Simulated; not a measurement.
## H_i (6-fold void) (+1) in a 80-atom cell of BaLiF3 (Pm-3m)

How does the lattice of BaLiF3 (Pm-3m) respond to H_i (6-fold void) at charge +1, and which states lie at the filling edge? The model is a cell of 80 host atoms with 1 H put in.

Method: plane-wave PAW DFT, PBEsol; relaxation and single points of a defect supercell at fixed charge in a uniform background.

### 1. Set-up

The cell holds 81 atoms: 16 Ba, 16 Li, 48 F and 1 H. Cell: a = 11.197 Å, b = 11.197 Å, c = 11.197 Å, α = 60.0°, β = 60.0°, γ = 60.0°. It derives from BaLiF3 (space group Pm-3m). Nearest the centre at fractional (0.625, 0.375, 0.625): H81 at 0.00 Å, F58 at 1.98 Å, F55 at 1.98 Å, Ba52 at 1.98 Å, F76 at 1.98 Å, F77 at 1.98 Å, Ba71 at 1.98 Å, Li53 at 2.80 Å. The cell carries charge +1.

As a file:

```xyz
81
Lattice="0.0000 7.9172 7.9172 7.9172 0.0000 7.9172 7.9172 7.9172 0.0000" Properties=species:S:1:pos:R:3 pbc="T T T"
Ba    0.0000    0.0000    0.0000
Ba    3.9586    3.9586    3.9586
Li    1.9793    1.9793    1.9793
Li    5.9379    5.9379    5.9379
F     3.9586    1.9793    1.9793
F     0.0000    1.9793    1.9793
F     1.9793    1.9793    0.0000
F     1.9793    1.9793    3.9586
F     1.9793    0.0000    1.9793
F     1.9793    3.9586    1.9793
Ba    3.9586    3.9586    0.0000
Ba    7.9172    7.9172    3.9586
Li    5.9379    5.9379    1.9793
Li    9.8965    9.8965    5.9379
F     7.9172    5.9379    1.9793
F     3.9586    5.9379    1.9793
F     5.9379    5.9379    0.0000
F     5.9379    5.9379    3.9586
F     5.9379    3.9586    1.9793
F     5.9379    7.9172    1.9793
Ba    3.9586    0.0000    3.9586
Ba    7.9172    3.9586    7.9172
Li    5.9379    1.9793    5.9379
Li    9.8965    5.9379    9.8965
F     7.9172    1.9793    5.9379
F     3.9586    1.9793    5.9379
F     5.9379    1.9793    3.9586
F     5.9379    1.9793    7.9172
F     5.9379    0.0000    5.9379
F     5.9379    3.9586    5.9379
Ba    7.9172    3.9586    3.9586
Ba   11.8758    7.9172    7.9172
Li    9.8965    5.9379    5.9379
Li   13.8551    9.8965    9.8965
F    11.8758    5.9379    5.9379
F     7.9172    5.9379    5.9379
F     9.8965    5.9379    3.9586
F     9.8965    5.9379    7.9172
F     9.8965    3.9586    5.9379
F     9.8965    7.9172    5.9379
Ba    0.0000    3.9586    3.9586
Ba    3.9586    7.9172    7.9172
Li    1.9793    5.9379    5.9379
Li    5.9379    9.8965    9.8965
F     3.9586    5.9379    5.9379
F     0.0000    5.9379    5.9379
F     1.9793    5.9379    3.9586
F     1.9793    5.9379    7.9172
F     1.9793    3.9586    5.9379
F     1.9793    7.9172    5.9379
Ba    3.9586    7.9172    3.9586
Ba    7.9172   11.8758    7.9172
Li    5.9379    9.8965    5.9379
Li    9.8965   13.8551    9.8965
F     7.9172    9.8965    5.9379
F     3.9586    9.8965    5.9379
F     5.9379    9.8965    3.9586
F     5.9379    9.8965    7.9172
F     5.9379    7.9172    5.9379
F     5.9379   11.8758    5.9379
Ba    3.9586    3.9586    7.9172
Ba    7.9172    7.9172   11.8758
Li    5.9379    5.9379    9.8965
Li    9.8965    9.8965   13.8551
F     7.9172    5.9379    9.8965
F     3.9586    5.9379    9.8965
F     5.9379    5.9379    7.9172
F     5.9379    5.9379   11.8758
F     5.9379    3.9586    9.8965
F     5.9379    7.9172    9.8965
Ba    7.9172    7.9172    7.9172
Ba   11.8758   11.8758   11.8758
Li    9.8965    9.8965    9.8965
Li   13.8551   13.8551   13.8551
F    11.8758    9.8965    9.8965
F     7.9172    9.8965    9.8965
F     9.8965    9.8965    7.9172
F     9.8965    9.8965   11.8758
F     9.8965    7.9172    9.8965
F     9.8965   11.8758    9.8965
H     7.9172    9.8965    7.9172
```

The host's dielectric constants go in as inputs: 2.69 for the electrons alone, 15.66 with the ions, computed on the host (DFPT, PBEsol).

The cell's shortest repeat is 11.2 Å.

### 2. Geometry, PBEsol

Random displacements of about 0.05 Å break the site symmetry at the start, so that the relaxation can reach a distorted minimum if there is one. Forces are taken at the zone centre alone. The cell holds 1 electron fewer than the neutral one, with a uniform background that keeps it neutral on the whole.

Contents of qp1.relax/input.yaml:

```yaml
crystal:
  lattice:
    - [0.0, 3.95861044, 3.95861044]
    - [3.95861044, 0.0, 3.95861044]
    - [3.95861044, 3.95861044, 0.0]
  atoms:
    - { symbol: Ba, position: [0.0, 0.0, 0.0] }
    - { symbol: Ba, position: [0.5, 0.5, 0.5] }
    - { symbol: Li, position: [0.25, 0.25, 0.25] }
    - { symbol: Li, position: [0.75, 0.75, 0.75] }
    - { symbol: F, position: [0.0, 0.5, 0.5] }
    - { symbol: F, position: [0.5, 0.0, 0.0] }
    - { symbol: F, position: [0.0, 0.0, 0.5] }
    - { symbol: F, position: [0.5, 0.5, 0.0] }
    - { symbol: F, position: [0.0, 0.5, 0.0] }
    - { symbol: F, position: [0.5, 0.0, 0.5] }
  supercell: [2, 2, 2]
  defects: [{ interstitial: { symbol: H, position: [0.625, 0.375, 0.625] } }]
total_charge: 1
basis:
  ecutwfc: 420
  xc_grid: 2
hamiltonian:
  xc: pbesol
kpoints:
  mp_grid: { grid: [1, 1, 1] }
scf:
  occupations: { method: fixed }
  max_iter: 60
output:
  forces: true
  charged_corrections: { epsilon: 2.69, static_epsilon: 15.66 }
relax:
  f_tol: 0.02
  max_steps: 80
  random_displacement: { amplitude: 0.05, seed: 527 }
checkpoint:
  write: "../qp1.relax.run"
  compress: false
  write_wavefunctions: true
  write_every: 100000
```

Run with:

```sh
$ dft run input.yaml --threads 4 --pin off --max-ram 6594MiB --backend cpu --events-out ev --progress --plain --runs-dir out
```

Numbers of over 12 decimals in the logs are rounded to 6 here.

Log:

```text
[... repeated set-up lines and file paths are left out, and long positions are rounded to six places ...]
Engine: dft, x86_64-unknown-linux-gnu
Pseudopotentials: kind: paw
Pseudopotential: Ba, paw, valence charge 10, recommended cutoff 420 eV (normal), Ba.paw
Pseudopotential: Li, paw, valence charge 3, recommended cutoff 420 eV (normal), Li.paw
Pseudopotential: F, paw, valence charge 7, recommended cutoff 420 eV (normal), F.paw
Pseudopotential: H, paw, valence charge 1, recommended cutoff 420 eV (normal), H.paw
Functional definition: PBEsol
  exchange = pbesol_x
  correlation = pbesol_c
Crystal: 81 atoms, lattice volume = 992.541 Å³
Basis set: ecut = 420 eV, 19579 PW (Γ), exchange–correlation on 150×150×150 points (8 copies of the dense FFT grid, shifted against one another)
Bands: 353, of which v1, the nominal top of the filled ones, is band 272 counted from 1 (271 counted from 0)
Symmetry: 1 space group operations
k-points: 1
Non-local potential: Ba, projectors of the file, l = 0: 3, l = 1: 2, l = 2: 2, l = 3: 2
Non-local potential: Li, projectors of the file, l = 0: 3, l = 1: 2, l = 2: 1
Non-local potential: F, projectors of the file, l = 0: 2, l = 1: 2, l = 2: 1
Non-local potential: H, projectors of the file, l = 0: 2, l = 1: 1
PAW form: soft (Blöchl's): semilocal exchange-correlation on the pseudo side does not see the compensation charge
PAW frozen core: Ba, regenerated for the run's functional, and the local potential with it (the file was generated under x = pbe(κ = 0.804, μ = 0.219515), c = pbe(β = 0.066725))
PAW frozen core: F, regenerated for the run's functional, and the local potential with it (the file was generated under x = pbe(κ = 0.804, μ = 0.219515), c = pbe(β = 0.066725))
PAW one-centre angular grid: Ba, 194 points (default); XC on 64 Gauss nodes
PAW one-centre angular grid: Li, 110 points (default); XC on 64 Gauss nodes
PAW one-centre angular grid: F, 110 points (default); XC on 64 Gauss nodes
PAW one-centre angular grid: H, 110 points (default); XC on 64 Gauss nodes
Initial density: superposition of atomic densities (neutral atoms scaled as one to the charged cell's electrons: chi_scale 0, normalization atom), corrected by the library's trained network
Initial wavefunctions: pseudopotential atomic-orbital guess
Functional: x = pbesol(κ = 0.804, μ = 0.123457), c = pbesol(β = 0.046)
SCF iter   1: F=—  HF=-135638.382692 eV  |F-HF|=—  |Δ(HF+E_count)|=         —  Δρ=1.85e-2  dr2=6.53e0  ethr=1.77e-3  ⟨swp⟩=5.0  Hψ=1118  notcnv=0  defer=79
preconditioner: auto → Resta (q_TF=auto, 2.468 Å⁻¹)  ε∞=3.3  [insulator: Δε(μ)=4.003 eV  Ē_g=17.680 eV  n_scr=258 (ndim 8)  ℏωp=26.7 eV  f_vac=0.000  ε∞_Penn≈3.3]
SCF iter   2: F=—  HF=-135636.444580 eV  |F-HF|=—  |Δ(HF+E_count)|=    1.94e0  Δρ=7.97e-3  dr2=1.39e0  ethr=1.20e-3  ⟨swp⟩=4.0  Hψ=569  notcnv=0  defer=78
SCF iter   3: F=—  HF=-135635.977753 eV  |F-HF|=—  |Δ(HF+E_count)|=   4.67e-1  Δρ=3.89e-3  dr2=1.16e-1  ethr=2.56e-4  ⟨swp⟩=6.0  Hψ=542  notcnv=0  defer=79
SCF iter   4: F=—  HF=-135635.949639 eV  |F-HF|=—  |Δ(HF+E_count)|=   2.81e-2  Δρ=1.56e-3  dr2=1.88e-2  ethr=2.14e-5  ⟨swp⟩=4.0  Hψ=614  notcnv=0  defer=79
SCF iter   5: F=—  HF=-135635.945811 eV  |F-HF|=—  |Δ(HF+E_count)|=   3.83e-3  Δρ=6.80e-4  dr2=5.07e-3  ethr=3.45e-6  ⟨swp⟩=4.0  Hψ=521  notcnv=0  defer=79
SCF iter   6: F=—  HF=-135635.946118 eV  |F-HF|=—  |Δ(HF+E_count)|=   3.07e-4  Δρ=2.59e-4  dr2=6.47e-4  ethr=9.32e-7  ⟨swp⟩=3.0  Hψ=596  notcnv=0  defer=79
SCF iter   7: F=—  HF=-135635.946016 eV  |F-HF|=—  |Δ(HF+E_count)|=   1.02e-4  Δρ=4.68e-5  dr2=2.26e-5  ethr=1.19e-7  ⟨swp⟩=2.0  Hψ=533  notcnv=0  defer=79
SCF iter   8: F=-135635.946016 eV  HF=-135635.946022 eV  |F-HF|=6.19e-6  |Δ(HF+E_count)|=   5.89e-6  Δρ=3.50e-5  dr2=8.31e-6  ethr=1.84e-9  ⟨swp⟩=4.0  Hψ=1064  notcnv=0
SCF 1 converged in 8 iterations: F = -135635.946016 eV  dr2 = 8.31e-6
  greatest PAW one-centre occupation: 1.000 electrons in one spin orbital (limit 2), on the Li atom at site 22 (counted from 0), in its partial waves of l = 0
relax step   1: F+E_penalty+E_count = -135635.94601565 eV  Δ(F+E_penalty+E_count) = +0.000e0 eV  max|allowed force component| = 3.273e0 eV/Å  Δτ_max = 0.0000 Å  (8 SCF iters, dr2 threshold 1.00e-5 eV, accepted)
[... the SCF cycles and remarks between the steps are left out from here to the last step ...]
relax step   2: F+E_penalty+E_count = -135637.57460455 eV  Δ(F+E_penalty+E_count) = -1.629e0 eV  max|allowed force component| = 1.296e0 eV/Å  Δτ_max = 0.1959 Å  (7 SCF iters, dr2 threshold 1.00e-4 eV, accepted)
relax step   3: F+E_penalty+E_count = -135638.56363982 eV  Δ(F+E_penalty+E_count) = -9.890e-1 eV  max|allowed force component| = 1.223e0 eV/Å  Δτ_max = 0.1961 Å  (6 SCF iters, dr2 threshold 1.00e-4 eV, accepted)
relax step   4: F+E_penalty+E_count = -135639.14193181 eV  Δ(F+E_penalty+E_count) = -5.783e-1 eV  max|allowed force component| = 2.130e0 eV/Å  Δτ_max = 0.1951 Å  (6 SCF iters, dr2 threshold 1.00e-4 eV, accepted)
relax step   5: F+E_penalty+E_count = -135639.81351439 eV  Δ(F+E_penalty+E_count) = -6.716e-1 eV  max|allowed force component| = 1.901e0 eV/Å  Δτ_max = 0.1971 Å  (5 SCF iters, dr2 threshold 1.00e-4 eV, accepted)
relax step   6: F+E_penalty+E_count = -135640.34863706 eV  Δ(F+E_penalty+E_count) = -5.351e-1 eV  max|allowed force component| = 1.739e0 eV/Å  Δτ_max = 0.1951 Å  (5 SCF iters, dr2 threshold 1.00e-4 eV, accepted)
relax step   7: F+E_penalty+E_count = -135640.81766691 eV  Δ(F+E_penalty+E_count) = -4.690e-1 eV  max|allowed force component| = 8.338e-1 eV/Å  Δτ_max = 0.1952 Å  (6 SCF iters, dr2 threshold 1.00e-4 eV, accepted)
relax step   8: F+E_penalty+E_count = -135641.09718295 eV  Δ(F+E_penalty+E_count) = -2.795e-1 eV  max|allowed force component| = 4.397e-1 eV/Å  Δτ_max = 0.2000 Å  (5 SCF iters, dr2 threshold 1.00e-4 eV, accepted)
relax step   9: F+E_penalty+E_count = -135641.20307617 eV  Δ(F+E_penalty+E_count) = -1.059e-1 eV  max|allowed force component| = 2.265e-1 eV/Å  Δτ_max = 0.2000 Å  (5 SCF iters, dr2 threshold 4.45e-5 eV, accepted)
relax step  10: F+E_penalty+E_count = -135641.21561403 eV  Δ(F+E_penalty+E_count) = -1.254e-2 eV  max|allowed force component| = 4.915e-2 eV/Å  Δτ_max = 0.0513 Å  (5 SCF iters, dr2 threshold 1.36e-5 eV, accepted)
SCF iter   1: F=—  HF=-135641.215537 eV  |F-HF|=—  |Δ(HF+E_count)|=         —  Δρ=9.97e-4  dr2=3.15e-3  ethr=6.92e-6  ⟨swp⟩=5.0  Hψ=857  notcnv=0  defer=79
SCF iter   2: F=—  HF=-135641.215171 eV  |F-HF|=—  |Δ(HF+E_count)|=   3.67e-4  Δρ=5.07e-4  dr2=7.91e-4  ethr=5.79e-7  ⟨swp⟩=2.0  Hψ=394  notcnv=0  defer=79
SCF iter   3: F=—  HF=-135641.215158 eV  |F-HF|=—  |Δ(HF+E_count)|=   1.32e-5  Δρ=1.21e-4  dr2=8.81e-5  ethr=1.45e-7  ⟨swp⟩=3.0  Hψ=550  notcnv=0  defer=73
SCF iter   4: F=—  HF=-135641.216742 eV  |F-HF|=—  |Δ(HF+E_count)|=   1.58e-3  Δρ=2.97e-5  dr2=7.10e-6  ethr=1.62e-8  ⟨swp⟩=3.0  Hψ=549  notcnv=0  defer=72
SCF iter   5: F=—  HF=-135641.216743 eV  |F-HF|=—  |Δ(HF+E_count)|=   5.70e-7  Δρ=9.18e-6  dr2=6.16e-7  ethr=1.31e-9  ⟨swp⟩=3.0  Hψ=570  notcnv=0  defer=72
SCF iter   6: F=—  HF=-135641.216743 eV  |F-HF|=—  |Δ(HF+E_count)|=   4.13e-8  Δρ=6.03e-6  dr2=2.06e-7  ethr=1.84e-11  ⟨swp⟩=5.0  Hψ=1444  notcnv=0
SCF iter   7: F=-135641.216743 eV  HF=-135641.216743 eV  |F-HF|=1.19e-9  |Δ(HF+E_count)|=   3.67e-8  Δρ=1.06e-6  dr2=7.36e-9  ethr=1.84e-11  ⟨swp⟩=4.0  Hψ=1139  notcnv=0
SCF 11 converged in 7 iterations: F = -135641.216743 eV  dr2 = 7.36e-9
relax step  11: F+E_penalty+E_count = -135641.21674260 eV  Δ(F+E_penalty+E_count) = -1.129e-3 eV  max|allowed force component| = 1.574e-2 eV/Å  Δτ_max = 0.0167 Å  (7 SCF iters, accepted)
NSCF: frozen V_eff on 1 k-points
the band table was solved once a step of the walk had ended and its energy, with any forces and stress, was formed, with the checks that follow a solve (1611 applications of the Hamiltonian). They found nothing against the state; [...]
SCF converged after 7 iterations
Free energy (F): -135641.216743 eV
Harris-Foulkes:  -135641.216743 eV  (|F-HF|=1.19e-9)
Internal energy: -135641.216743 eV  (E = F + TS)
E sigma→0 (E₀):  -135641.216743 eV
Fermi energy:    5.106111 eV
--- Per-component energies (eV) ---
  E_band       = -2272.537696
  E_kinetic    = 13022.182453
  E_local      = -30267.558281  (includes V_loc(G=0)·N_el)
  E_nonlocal   = 3945.694329
  E_hartree    = 11149.665088
  E_xc         = -6671.643790
  E_vxc        = -7334.048989  (∫ρ·V_xc dr)
  E_paw        = -91856.520087  (= ΣΔE_a)
  E_vpaw       = -3938.236410  (= ΣTr[D̂ρ^β])
  E_aug_tail   = 0.097660  (compensation charges beyond the density's cutoff)
  E_ewald      = -34967.594293
  E_core_change = 4.460177  (= ΣΔE_core)
  E_smearing   = -0.000000  (= −TS)
  E_closure    = -0.000000  (closes the sum)
  E_deformation_potential = 18.345578  (in the stress; not in F)
  Σ components = -135641.216743   (vs F -135641.216743, Δ=0.00e0)
--- Forces (eV/Å), atoms counted from 1 ---
  atom   1  Ba     0.00021744     0.00169154     0.00034236
  atom   2  Ba    -0.00010109     0.00010584    -0.00049464
  [... 41 atoms left out ...]
  atom  44  Li    -0.00194149    -0.00015732     0.00278819
  [... 7 atoms left out ...]
  atom  52  Ba     0.00624648     0.01574480     0.00666752
  atom  53  Li    -0.00025871     0.00037115    -0.00014949
  [... 1 atom left out ...]
  atom  55  F     -0.00404862     0.00055682    -0.00512735
  [... 2 atoms left out ...]
  atom  58  F     -0.00659212     0.00036345    -0.00502945
  [... 12 atoms left out ...]
  atom  71  Ba     0.00544996    -0.01498000     0.00626313
  [... 1 atom left out ...]
  atom  73  Li     0.00245923     0.00006091     0.00219462
  [... 2 atoms left out ...]
  atom  76  F      0.00148079    -0.00005871    -0.00322431
  atom  77  F     -0.00054672     0.00000137     0.00115809
  [... 3 atoms left out ...]
  atom  81  H      0.00025822    -0.00148030     0.00433914
  max |Σ_I F_I| component: 2.32e-5 eV/Å
--- Charged-cell corrections in eV (Makov–Payne, q = +1.000 e, ε = 15.660) ---
  F (periodic)     = -135641.216743  (uncorrected; the corrections below are reported, never added to it)
  E_corr1          = +0.133123  (monopole, q²α_M/2εL)
  F Makov-Payne    = -135641.083619  (F + E_corr1; no measured alignment; for a localised charge, not one spread in a band: unchecked)
  no potential alignment in this run, which stands beside a crystal: run the host's input off dft write-host-input, and read the two finished runs by dft place-levels (neither reads a slab, a wire or a sheet, whose cell leaves a vacuum)
--- Band table (eV) ---
  k-point 0: bands = ["-35.4105", "-35.0506", "-35.0499", "-34.9561", [... 345 left out ...] "16.5457", "16.5608", "16.6285", "16.7159"]
--- Relaxed structure (11 steps of the walk, 11 accepted, 0 SCFs on fresh bases) ---
  F+E_penalty+E_count = -135641.21674260 eV   max|allowed force component| = 1.574e-2 eV/Å
  atoms:
    - { symbol: Ba, position: [0.002366, -0.002177, 0.002785] }
    - { symbol: Ba, position: [0.249234, 0.252358, 0.249580] }
    [... 41 atoms left out ...]
    - { symbol: Li, position: [0.875891, 0.383785, 0.373691] }
    [... 7 atoms left out ...]
    - { symbol: Ba, position: [0.761188, 0.252528, 0.761654] }
    - { symbol: Li, position: [0.624658, 0.094027, 0.624889] }
    [... 1 atom left out ...]
    - { symbol: F, position: [0.521811, 0.256029, 0.727761] }
    [... 2 atoms left out ...]
    - { symbol: F, position: [0.725447, 0.256938, 0.524168] }
    [... 12 atoms left out ...]
    - { symbol: Ba, position: [0.487917, 0.525793, 0.488401] }
    [... 1 atom left out ...]
    - { symbol: Li, position: [0.624617, 0.625639, 0.624958] }
    [... 2 atoms left out ...]
    - { symbol: F, position: [0.749757, 0.502813, 0.499783] }
    - { symbol: F, position: [0.500275, 0.501856, 0.749262] }
    [... 3 atoms left out ...]
    - { symbol: H, position: [0.623526, 0.257533, 0.626102] }
```

It took 51 s on 4 threads of Intel Xeon Platinum 8488C (Sapphire Rapids), shared host; peak memory 1.5 GiB.

The steps of the relaxation:

```csv
step,energy less that of the first step (eV),largest force component (eV/Å)
1,0.0000,3.2726
2,-1.6286,1.2964
3,-2.6176,1.2233
4,-3.1959,2.1296
5,-3.8675,1.9012
6,-4.4026,1.7385
7,-4.8717,0.8338
8,-5.1512,0.4397
9,-5.2571,0.2265
10,-5.2696,0.0491
11,-5.2707,0.0157
```

The atoms that moved most (Å, from the sites as typed, ahead of the random displacement, the mean shift of all atoms taken out):

```
atom      dx      dy      dz  length
 H81  -0.921   0.000  -0.937   1.314
Li53  -0.246   0.000  -0.244   0.346
 F58   0.247   0.000  -0.135   0.281
 F55  -0.128   0.000   0.225   0.258
Ba52   0.113   0.184   0.113   0.244
Ba71   0.113  -0.184   0.113   0.244
Li44   0.060   0.000   0.081   0.100
Li14   0.079   0.000   0.059   0.098
```

The largest force component ends at 0.0157 eV/Å, within the tolerance of 0.02 eV/Å. The energy fell by 5.27 eV, counted from the randomly displaced start.

Neighbours of H81 at the end:

```csv
atom,distance (Å)
F55,1.139
F58,1.141
Li53,1.831
F60,2.460
F59,2.460
Ba52,2.617
Ba71,2.618
F77,3.063
F76,3.088
```

Among the atoms that came to bonding distance: F55–H81 1.14 Å (from 1.98); F58–H81 1.14 Å (from 1.98).

[end of part 1 of 2]

[Logs are printed without paths, hosts, clocks, repeated set-up lines and the standing remarks that a program may print on its own settings, such as how far it seeks lower states.]

[Hosts, paths, dates, database ids (printed as entryN), source tags and the programs' standing remarks are cut or masked in the printed files.]

[A defect's name tells the site on which it was built; relaxed atoms can leave that site.]

[For some hosts the program warned that the k-mesh of the response run may be too coarse for force constants and the static dielectric constant; such warnings are not shown here.]
